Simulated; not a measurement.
## Optical response of RbS3F (model structure)

What colour and refractive index does RbS3F (model structure) have at this level of theory? The cell was made here by substitution or stacking, whether or not such a phase is known. It was built so: All Cl replaced by F and O replaced by S in the R3m structure of RbClO3.

Method: DFT, PBE, plane-wave PAW, default files, scalar-relativistic, independent-particle optical response without local fields.

### 1. Set-up

Symmetry: R3m, No. 160, trigonal system. Conventional cell: a = 6.851 Å, b = 6.851 Å, c = 9.191 Å, α = 90.00°, β = 90.00°, γ = 120.00°. Nearest to Rb lie 9 S at 3.46 to 3.50 Å. Nearest to S lie 1 F at 1.66 Å. Nearest to F lie 3 S at 1.66 Å. All Cl replaced by F and O replaced by S in the R3m structure of RbClO3. Farther neighbours and most contacts between anions are not listed.

### 2. Relaxation

Spectra hang on bond lengths, so the cell is first brought to its minimum.

This step: DFT, PBE, plane-wave PAW, default files, scalar-relativistic, relaxation.

The input, input.yaml:

```yaml
crystal:
  lattice:
    - [3.42557846, 1.97775865, 3.06382718]
    - [-3.42557846, 1.97775865, 3.06382718]
    - [0.0, -3.95551729, 3.06382718]
  atoms:
    - { symbol: Rb, position: [0.0, 0.0, 0.0] }
    - { symbol: S, position: [0.1389, 0.5277, 0.5277] }
    - { symbol: S, position: [0.5277, 0.5277, 0.1389] }
    - { symbol: S, position: [0.5277, 0.1389, 0.5277] }
    - { symbol: F, position: [0.4668, 0.4668, 0.4668] }
kpoints:
  mp_grid: { grid: [5, 5, 5] }
scf:
  occupations: { method: fermi_dirac, width: 0.05 }
hamiltonian:
  xc: pbe
  pseudopotentials: { kind: paw }
output:
  forces: true
  stress: true
relax:
  f_tol: 0.02
  max_steps: 50
  cell: {}
```

Run with:

```sh
$ dft run input.yaml --threads 2 --pin off --max-ram 5120MiB --backend cpu --events-out ev --progress --plain --runs-dir out
```

Numbers of over 12 decimals in the logs are rounded to 6 here.

The log of the run:

```text
Engine: dft, aarch64-unknown-linux-gnu
Pseudopotentials: kind: paw
Pseudopotential: Rb, paw, valence charge 9, recommended cutoff 420 eV (normal), Rb.paw
Pseudopotential: S, paw, valence charge 6, recommended cutoff 420 eV (normal), S.paw
Pseudopotential: F, paw, valence charge 7, recommended cutoff 420 eV (normal), F.paw
Functional definition: PBE
  parameter kappa = 0.804
  parameter beta = 0.066725
  exchange = pbe_x(kappa = kappa, mu = beta*pi^2/3)
  correlation = pbe_c(beta = beta)
Crystal: 5 atoms, lattice volume = 124.544 Å³
Basis set: ecut = 420 eV, 2435 PW (Γ), exchange–correlation on 72×72×72 points (8 copies of the dense FFT grid, shifted against one another)
Bands: 22, of which v1, the nominal top of the filled ones, is band 17 counted from 1 (16 counted from 0)
Symmetry: 6 space group operations
Space group: R3m (ITA 160), of the structure as read, at distance tolerance 5.0e-5 Å
k-points: 19 of 125 (time reversal used)
Non-local potential: Rb, projectors of the file, l = 0: 3, l = 1: 2, l = 2: 2
Non-local potential: S, projectors of the file, l = 0: 2, l = 1: 2, l = 2: 2
Non-local potential: F, projectors of the file, l = 0: 2, l = 1: 2, l = 2: 1
PAW form: soft (Blöchl's): semilocal exchange-correlation on the pseudo side does not see the compensation charge
PAW one-centre angular grid: Rb, 110 points (default); XC on 64 Gauss nodes
PAW one-centre angular grid: S, 110 points (default); XC on 64 Gauss nodes
PAW one-centre angular grid: F, 110 points (default); XC on 64 Gauss nodes
Initial density: superposition of atomic densities (neutral atoms: chi_scale 0, normalization atom), corrected by the library's trained network
Initial wavefunctions: pseudopotential atomic-orbital guess
Functional: x = pbe(κ = 0.804, μ = 0.219515), c = pbe(β = 0.066725)
SCF iter   1: F=—  HF=-6773.762228 eV  |F-HF|=—  |Δ(HF+E_count)|=         —  Δρ=2.07e-2  dr2=4.56e-1  ethr=1.77e-3  ⟨swp⟩=6.4  Hψ=2326  notcnv=0
preconditioner: auto → Kerker (q_TF=auto, 2.197 Å⁻¹)  [metal: Δε(μ)=0.073 eV  Ē_g=10.874 eV  σ=0.050 eV  W_gap=0.34  n_scr=20 (ndim 8)  ℏωp=18.2 eV  f_vac=0.010  D(μ)=4.39/eV (n_scr^D=32)]
SCF iter   2: F=—  HF=-6773.674755 eV  |F-HF|=—  |Δ(HF+E_count)|=   8.75e-2  Δρ=7.90e-3  dr2=9.50e-2  ethr=1.34e-3  ⟨swp⟩=2.0  Hψ=609  notcnv=0
preconditioner: auto → Resta (q_TF=auto, 2.197 Å⁻¹)  ε∞=3.8  [insulator: Δε(μ)=0.162 eV  Ē_g=10.845 eV  σ=0.050 eV  W_gap=0.66  n_scr=20 (ndim 8)  ℏωp=18.2 eV  f_vac=0.007  D(μ)=3.64/eV (n_scr^D=26)  ε∞_Penn≈3.8]
SCF iter   3: F=—  HF=-6773.650897 eV  |F-HF|=—  |Δ(HF+E_count)|=   2.39e-2  Δρ=1.26e-3  dr2=4.32e-3  ethr=2.80e-4  ⟨swp⟩=2.2  Hψ=622  notcnv=0
SCF iter   4: F=—  HF=-6773.650417 eV  |F-HF|=—  |Δ(HF+E_count)|=   4.80e-4  Δρ=6.42e-4  dr2=4.75e-4  ethr=1.27e-5  ⟨swp⟩=2.6  Hψ=689  notcnv=0
SCF iter   5: F=—  HF=-6773.650429 eV  |F-HF|=—  |Δ(HF+E_count)|=   1.19e-5  Δρ=1.04e-4  dr2=1.97e-5  ethr=1.40e-6  ⟨swp⟩=2.0  Hψ=678  notcnv=0
SCF iter   6: F=—  HF=-6773.650938 eV  |F-HF|=—  |Δ(HF+E_count)|=   5.09e-4  Δρ=2.98e-5  dr2=1.23e-6  ethr=5.81e-8  ⟨swp⟩=2.0  Hψ=682  notcnv=0
SCF iter   7: F=—  HF=-6773.650939 eV  |F-HF|=—  |Δ(HF+E_count)|=   1.04e-6  Δρ=7.60e-6  dr2=1.01e-7  ethr=2.94e-10  ⟨swp⟩=5.1  Hψ=1709  notcnv=0
SCF iter   8: F=-6773.650939 eV  HF=-6773.650939 eV  |F-HF|=6.33e-9  |Δ(HF+E_count)|=   6.39e-8  Δρ=1.82e-6  dr2=3.95e-9  ethr=2.94e-10  ⟨swp⟩=4.0  Hψ=1427  notcnv=0
SCF 1 converged in 8 iterations: F = -6773.650939 eV  dr2 = 3.95e-9
  greatest PAW one-centre occupation: 0.973 electrons in one spin orbital (limit 2), on the Rb atom at site 0 (counted from 0), in its partial waves of l = 0
relax step   1: F+E_penalty+E_count = -6773.65093938 eV  Δ(F+E_penalty+E_count) = +0.000e0 eV  max|allowed force component| = 7.067e0 eV/Å  Δτ_max = 0.0000 Å  P = +15.058 GPa  Ω = 124.544 Å³  (8 SCF iters, dr2 threshold 1.00e-7 eV, accepted)
Crystal: 5 atoms, lattice volume = 123.687 Å³
Basis set: ecut = 420 eV, 2429 PW (Γ), exchange–correlation on 72×72×72 points (8 copies of the dense FFT grid, shifted against one another)
Initial density: handed on by an earlier stage of this run
Initial wavefunctions: those handed on with the density
iter 1 solved again at ethr=7.92e-4 eV; its pass at ethr=3.10e-3 eV (dr2=2.69e-1 eV) is discarded
SCF iter   1: F=—  HF=-6775.411997 eV  |F-HF|=—  |Δ(HF+E_count)|=         —  Δρ=1.65e-2  dr2=2.84e-1  ethr=7.92e-4  ⟨swp⟩=1.0  Hψ=2495  notcnv=0
preconditioner: auto → Resta (q_TF=auto, 2.200 Å⁻¹)  ε∞=4.2  [insulator: Δε(μ)=0.136 eV  Ē_g=10.294 eV  σ=0.050 eV  W_gap=0.55  n_scr=20 (ndim 8)  ℏωp=18.3 eV  f_vac=0.003  D(μ)=4.13/eV (n_scr^D=26)  ε∞_Penn≈4.2]
SCF iter   2: F=—  HF=-6775.343101 eV  |F-HF|=—  |Δ(HF+E_count)|=   6.89e-2  Δρ=7.57e-3  dr2=5.80e-2  ethr=7.92e-4  ⟨swp⟩=3.0  Hψ=715  notcnv=0
preconditioner: auto → Kerker (q_TF=auto, 2.200 Å⁻¹)  [metal: Δε(μ)=0.118 eV  Ē_g=10.278 eV  σ=0.050 eV  W_gap=0.44  n_scr=20 (ndim 8)  ℏωp=18.3 eV  f_vac=0.003  D(μ)=3.97/eV (n_scr^D=26)]
SCF iter   3: F=—  HF=-6775.328223 eV  |F-HF|=—  |Δ(HF+E_count)|=   1.49e-2  Δρ=1.76e-3  dr2=4.38e-3  ethr=1.71e-4  ⟨swp⟩=3.0  Hψ=762  notcnv=0
SCF iter   4: F=—  HF=-6775.327707 eV  |F-HF|=—  |Δ(HF+E_count)|=   5.16e-4  Δρ=4.43e-4  dr2=1.84e-4  ethr=1.29e-5  ⟨swp⟩=2.7  Hψ=661  notcnv=0
SCF iter   5: F=—  HF=-6775.327795 eV  |F-HF|=—  |Δ(HF+E_count)|=   8.77e-5  Δρ=1.26e-4  dr2=3.14e-5  ethr=5.41e-7  ⟨swp⟩=2.4  Hψ=738  notcnv=0
SCF iter   6: F=—  HF=-6775.327812 eV  |F-HF|=—  |Δ(HF+E_count)|=   1.76e-5  Δρ=3.50e-5  dr2=5.19e-6  ethr=9.25e-8  ⟨swp⟩=2.7  Hψ=688  notcnv=0
SCF iter   7: F=—  HF=-6775.327813 eV  |F-HF|=—  |Δ(HF+E_count)|=   1.23e-6  Δρ=1.23e-5  dr2=5.35e-7  ethr=1.53e-8  ⟨swp⟩=2.1  Hψ=635  notcnv=0
SCF iter   8: F=-6775.327814 eV  HF=-6775.327814 eV  |F-HF|=2.01e-8  |Δ(HF+E_count)|=   1.13e-7  Δρ=3.67e-6  dr2=3.07e-8  ethr=1.47e-9  ⟨swp⟩=4.0  Hψ=1382  notcnv=0
SCF 2 converged in 8 iterations: F = -6775.327814 eV  dr2 = 3.07e-8
relax step   2: F+E_penalty+E_count = -6775.32781363 eV  Δ(F+E_penalty+E_count) = -1.677e0 eV  max|allowed force component| = 4.468e0 eV/Å  Δτ_max = 0.1132 Å  P = +9.378 GPa  Ω = 123.687 Å³  energy of the carried Pulay correction = +4.788e-4 eV  (8 SCF iters, dr2 threshold 5.00e-7 eV, accepted)
Crystal: 5 atoms, lattice volume = 122.373 Å³
Basis set: ecut = 420 eV, 2397 PW (Γ), exchange–correlation on 72×72×72 points (8 copies of the dense FFT grid, shifted against one another)
iter 1 solved again at ethr=2.08e-3 eV; its pass at ethr=3.10e-3 eV (dr2=7.08e-1 eV) is discarded
[...]
relax step   5: F+E_penalty+E_count = -6777.81154758 eV  Δ(F+E_penalty+E_count) = -5.300e-1 eV  max|allowed force component| = 9.514e-1 eV/Å  Δτ_max = 0.1980 Å  P = +0.376 GPa  Ω = 107.127 Å³  energy of the carried Pulay correction = +1.043e-2 eV  (8 SCF iters, dr2 threshold 5.00e-7 eV, accepted)
relax step   6: F+E_penalty+E_count = -6778.58716688 eV  Δ(F+E_penalty+E_count) = -7.756e-1 eV  max|allowed force component| = 1.506e0 eV/Å  Δτ_max = 0.1963 Å  P = +0.251 GPa  Ω = 101.931 Å³  energy of the carried Pulay correction = +1.385e-2 eV  (8 SCF iters, dr2 threshold 5.00e-7 eV, accepted)
relax step   7: F+E_penalty+E_count = -6780.03317559 eV  Δ(F+E_penalty+E_count) = -1.446e0 eV  max|allowed force component| = 2.361e0 eV/Å  Δτ_max = 0.1947 Å  P = +2.873 GPa  Ω = 95.571 Å³  energy of the carried Pulay correction = +1.826e-2 eV  (8 SCF iters, dr2 threshold 5.00e-7 eV, accepted)
relax step   8: F+E_penalty+E_count = -6781.27915869 eV  Δ(F+E_penalty+E_count) = -1.246e0 eV  max|allowed force component| = 4.707e-1 eV/Å  Δτ_max = 0.1976 Å  P = +10.252 GPa  Ω = 94.157 Å³  energy of the carried Pulay correction = +1.927e-2 eV  (7 SCF iters, dr2 threshold 5.00e-7 eV, accepted)
relax step   9: F+E_penalty+E_count = -6781.69690527 eV  Δ(F+E_penalty+E_count) = -4.177e-1 eV  max|allowed force component| = 6.210e-1 eV/Å  Δτ_max = 0.0663 Å  P = +4.444 GPa  Ω = 102.421 Å³  energy of the carried Pulay correction = +1.352e-2 eV  (7 SCF iters, dr2 threshold 5.00e-7 eV, accepted)
relax step  10: F+E_penalty+E_count = -6781.89986820 eV  Δ(F+E_penalty+E_count) = -2.030e-1 eV  max|allowed force component| = 8.535e-1 eV/Å  Δτ_max = 0.1019 Å  P = +4.520 GPa  Ω = 110.304 Å³  energy of the carried Pulay correction = +8.409e-3 eV  (7 SCF iters, dr2 threshold 5.00e-7 eV, accepted)
relax step  11: F+E_penalty+E_count = -6782.04809191 eV  Δ(F+E_penalty+E_count) = -1.482e-1 eV  max|allowed force component| = 2.534e-1 eV/Å  Δτ_max = 0.1296 Å  P = +0.686 GPa  Ω = 121.493 Å³  energy of the carried Pulay correction = +1.719e-3 eV  (7 SCF iters, dr2 threshold 5.00e-7 eV, accepted)
relax step  12: F+E_penalty+E_count = -6782.06823475 eV  Δ(F+E_penalty+E_count) = -2.014e-2 eV  max|allowed force component| = 8.274e-2 eV/Å  Δτ_max = 0.0273 Å  P = +0.296 GPa  Ω = 125.578 Å³  energy of the carried Pulay correction = -5.734e-4 eV  (6 SCF iters, dr2 threshold 5.00e-7 eV, accepted)
relax step  13: F+E_penalty+E_count = -6782.07212226 eV  Δ(F+E_penalty+E_count) = -3.888e-3 eV  max|allowed force component| = 1.160e-2 eV/Å  Δτ_max = 0.0458 Å  P = +0.088 GPa  Ω = 127.917 Å³  energy of the carried Pulay correction = -1.853e-3 eV  (6 SCF iters, dr2 threshold 4.28e-7 eV, accepted)
relax step  14: F+E_penalty+E_count = -6782.07205523 eV  Δ(F+E_penalty+E_count) = +6.703e-5 eV  max|allowed force component| = 3.150e-3 eV/Å  Δτ_max = 0.0065 Å  P = +0.011 GPa  Ω = 128.591 Å³  energy of the carried Pulay correction = -2.217e-3 eV  (6 SCF iters, dr2 threshold 2.38e-8 eV, accepted)
relax step  15: F+E_penalty+E_count = -6782.07662225 eV  Δ(F+E_penalty+E_count) = -4.567e-3 eV  max|allowed force component| = 2.965e-3 eV/Å  Δτ_max = 0.0000 Å  P = +0.086 GPa  Ω = 128.591 Å³  stress off target by 1.29e-1 GPa  SCF on the basis re-selected at this cell (its energy is not comparable with the rows above)  (6 SCF iters)
relax step  16: F+E_penalty+E_count = -6782.07646107 eV  Δ(F+E_penalty+E_count) = +1.612e-4 eV  max|allowed force component| = 3.761e-3 eV/Å  Δτ_max = 0.0093 Å  P = +0.019 GPa  Ω = 129.520 Å³  energy of the carried Pulay correction = -5.942e-4 eV  (6 SCF iters, dr2 threshold 4.18e-8 eV, accepted)
relax step  17: F+E_penalty+E_count = -6782.07622523 eV  Δ(F+E_penalty+E_count) = +2.358e-4 eV  max|allowed force component| = 7.334e-4 eV/Å  Δτ_max = 0.0074 Å  P = -0.003 GPa  Ω = 129.967 Å³  energy of the carried Pulay correction = -8.958e-4 eV  (8 SCF iters, accepted)
iter 1 solved again at ethr=4.84e-7 eV; its pass at ethr=3.10e-3 eV (dr2=1.65e-4 eV) is discarded
SCF iter   1: F=—  HF=-6782.077460 eV  |F-HF|=—  |Δ(HF+E_count)|=         —  Δρ=5.59e-5  dr2=5.96e-7  ethr=4.84e-7  ⟨swp⟩=3.0  Hψ=3448  notcnv=0
preconditioner: auto → Resta (q_TF=auto, 2.182 Å⁻¹)  ε∞=4.2  [insulator: Δε(μ)=1.279 eV  Ē_g=9.987 eV  σ=0.050 eV  W_gap=1.00  n_scr=20 (ndim 8)  ℏωp=17.8 eV  f_vac=0.034  D(μ)=0.00/eV (n_scr^D=0)  ε∞_Penn≈4.2]
SCF iter   2: F=—  HF=-6782.077186 eV  |F-HF|=—  |Δ(HF+E_count)|=   2.74e-4  Δρ=2.57e-5  dr2=3.24e-7  ethr=1.75e-9  ⟨swp⟩=2.1  Hψ=737  notcnv=0
SCF iter   3: F=—  HF=-6782.077187 eV  |F-HF|=—  |Δ(HF+E_count)|=   1.06e-6  Δρ=1.49e-5  dr2=4.96e-8  ethr=9.53e-10  ⟨swp⟩=2.0  Hψ=686  notcnv=0
SCF iter   4: F=—  HF=-6782.077188 eV  |F-HF|=—  |Δ(HF+E_count)|=   3.45e-7  Δρ=6.37e-7  dr2=2.93e-10  ethr=1.46e-10  ⟨swp⟩=2.0  Hψ=684  notcnv=0
SCF iter   5: F=-6782.077188 eV  HF=-6782.077188 eV  |F-HF|=6.18e-11  |Δ(HF+E_count)|=  3.71e-10  Δρ=2.07e-7  dr2=2.93e-11  ethr=1.00e-12  ⟨swp⟩=5.1  Hψ=1635  notcnv=0
SCF 18 converged in 5 iterations: F = -6782.077188 eV  dr2 = 2.93e-11
relax step  18: F+E_penalty+E_count = -6782.07718758 eV  Δ(F+E_penalty+E_count) = -9.624e-4 eV  max|allowed force component| = 7.453e-4 eV/Å  Δτ_max = 0.0000 Å  P = +0.001 GPa  Ω = 129.967 Å³  stress off target by 2.00e-2 GPa  SCF on the basis re-selected at this cell (its energy is not comparable with the rows above)  (5 SCF iters)
basis re-selected at this cell: Δ(F+E_penalty+E_count) = -9.624e-4 eV, ΔP = +0.004 GPa vs the last step (what re-selecting the basis moved, of the pressure what is left beyond the Pulay correction that the steps carried, after the strain that the cell walked since its last selection, with what the two solves' SCF thresholds leave and, on support functions, any second-order correction that the steps lacked; it is no m [...]
SCF converged after 5 iterations
Free energy (F): -6782.077188 eV
Harris-Foulkes:  -6782.077188 eV  (|F-HF|=6.18e-11)
Internal energy: -6782.077186 eV  (E = F + TS)
E sigma→0 (E₀):  -6782.077187 eV
Entropy (-TS):   -0.000002 eV (-0.000 meV/atom)
Fermi energy:    3.733405 eV
--- Per-component energies (eV) ---
  E_band       = -171.099827
  E_kinetic    = 713.891820
  E_local      = -1733.253309  (includes V_loc(G=0)·N_el)
  E_nonlocal   = 333.657395
  E_hartree    = 565.079617
  E_xc         = -499.593088
  E_vxc        = -498.408654  (∫ρ·V_xc dr)
  E_paw        = -4618.564288  (= ΣΔE_a)
  E_vpaw       = -117.148340  (= ΣTr[D̂ρ^β])
  E_aug_tail   = 0.002047  (compensation charges beyond the density's cutoff)
  E_ewald      = -1543.297380
  E_smearing   = -0.000002  (= −TS)
  E_closure    = 0.000000  (closes the sum)
  Σ components = -6782.077188   (vs F -6782.077188, Δ=0.00e0)
--- Forces (eV/Å), atoms counted from 1 ---
  atom   1  Rb     0.00000000     0.00000000     0.00062472
  atom   2  S      0.00001478     0.00000853    -0.00045578
  atom   3  S      0.00000000    -0.00001707    -0.00045578
  atom   4  S     -0.00001478     0.00000853    -0.00045578
  atom   5  F      0.00000000     0.00000000     0.00074596
  max |Σ_I F_I| component: 3.35e-6 eV/Å
--- Stress (GPa, compression-positive) ---
       -0.008256       0.000000       0.000000
        0.000000      -0.008256       0.000000
        0.000000       0.000000       0.019977
  P = ⅓ Tr σ = 0.0012 GPa (0.012 kbar)
--- Relaxed structure (16 steps of the walk, 16 accepted, 2 SCFs on fresh bases) ---
  F+E_penalty+E_count = -6782.07718758 eV   max|allowed force component| = 7.453e-4 eV/Å   (the final SCF, on the basis selected at the relaxed cell)
  cell:  # Å, volume = 129.9670 Å³
    - [3.415105, 1.971712, 3.216876]
    - [-3.415105, 1.971712, 3.216876]
    - [0, -3.943424, 3.216876]
  atoms:
    - { symbol: Rb, position: [0.104458, 0.104458, 0.104458] }
    - { symbol: S, position: [-0.063621, 0.625356, 0.625356] }
    - { symbol: S, position: [0.625356, 0.625356, -0.063621] }
    - { symbol: S, position: [0.625356, -0.063621, 0.625356] }
    - { symbol: F, position: [0.369552, 0.369552, 0.369552] }
```

Run time: 42 s. Hardware: 2 threads of Arm Neoverse V2, shared host; peak memory 0.35 GiB; 81 s of CPU time.

Relaxation path:

```tsv
step	energy less that of the first step (eV)	largest force component (eV/Å)	pressure (GPa)	volume (Å³)
1	0.0000	7.0669	15.06	124.54
2	-1.6769	4.4684	9.38	123.69
3	-3.1262	1.8514	3.06	122.37
4	-3.6306	1.0608	2.00	112.42
5	-4.1606	0.9514	0.38	107.13
6	-4.9362	1.5058	0.25	101.93
7	-6.3822	2.3615	2.87	95.57
8	-7.6282	0.4707	10.25	94.16
9	-8.0460	0.6210	4.44	102.42
10	-8.2489	0.8535	4.52	110.30
11	-8.3972	0.2534	0.69	121.49
12	-8.4173	0.0827	0.30	125.58
13	-8.4212	0.0116	0.09	127.92
14	-8.4211	0.0032	0.01	128.59
15*	-8.4257	0.0030	0.09	128.59
16	-8.4255	0.0038	0.02	129.52
17	-8.4253	0.0007	0.00	129.97
18*	-8.4262	0.0007	0.00	129.97
```

Relaxation steps marked * repeat the geometry before them on a plane-wave basis chosen anew for their cell, so energy and pressure can jump there.

The run keeps the 6 symmetry operations that it works with, so distortions that break them were not tested.

```tsv
conventional cell, symmetrised	before	after	change
a (Å)	6.851	6.830	-0.3 %
b (Å)	6.851	6.830	-0.3 %
c (Å)	9.191	9.651	+5.0 %
volume (Å³/atom)	24.91	25.99	+4.4 %
```

The atoms that moved most (Å, as changes of fractional coordinates times the final cell):

```tsv
atom	dx	dy	dz	length
S4	1.025	-0.592	-0.023	1.184
S2	-1.025	-0.592	-0.023	1.184
S3	0.000	1.184	-0.023	1.184
Rb1	0.000	0.000	1.008	1.008
F5	0.000	0.000	-0.939	0.939
```

The relaxation ends with a largest force component of 7.5e-4 eV/Å and a pressure of 0.00 GPa.

(Part 1 of 3 ends here.)

[Logs are printed without paths, hosts, clocks, repeated set-up lines and the standing remarks that a program may print on its own settings, such as how far it seeks lower states.]

[Hosts, paths, dates, database ids (printed as entryN), source tags and the programs' standing remarks are cut or masked in the printed files.]
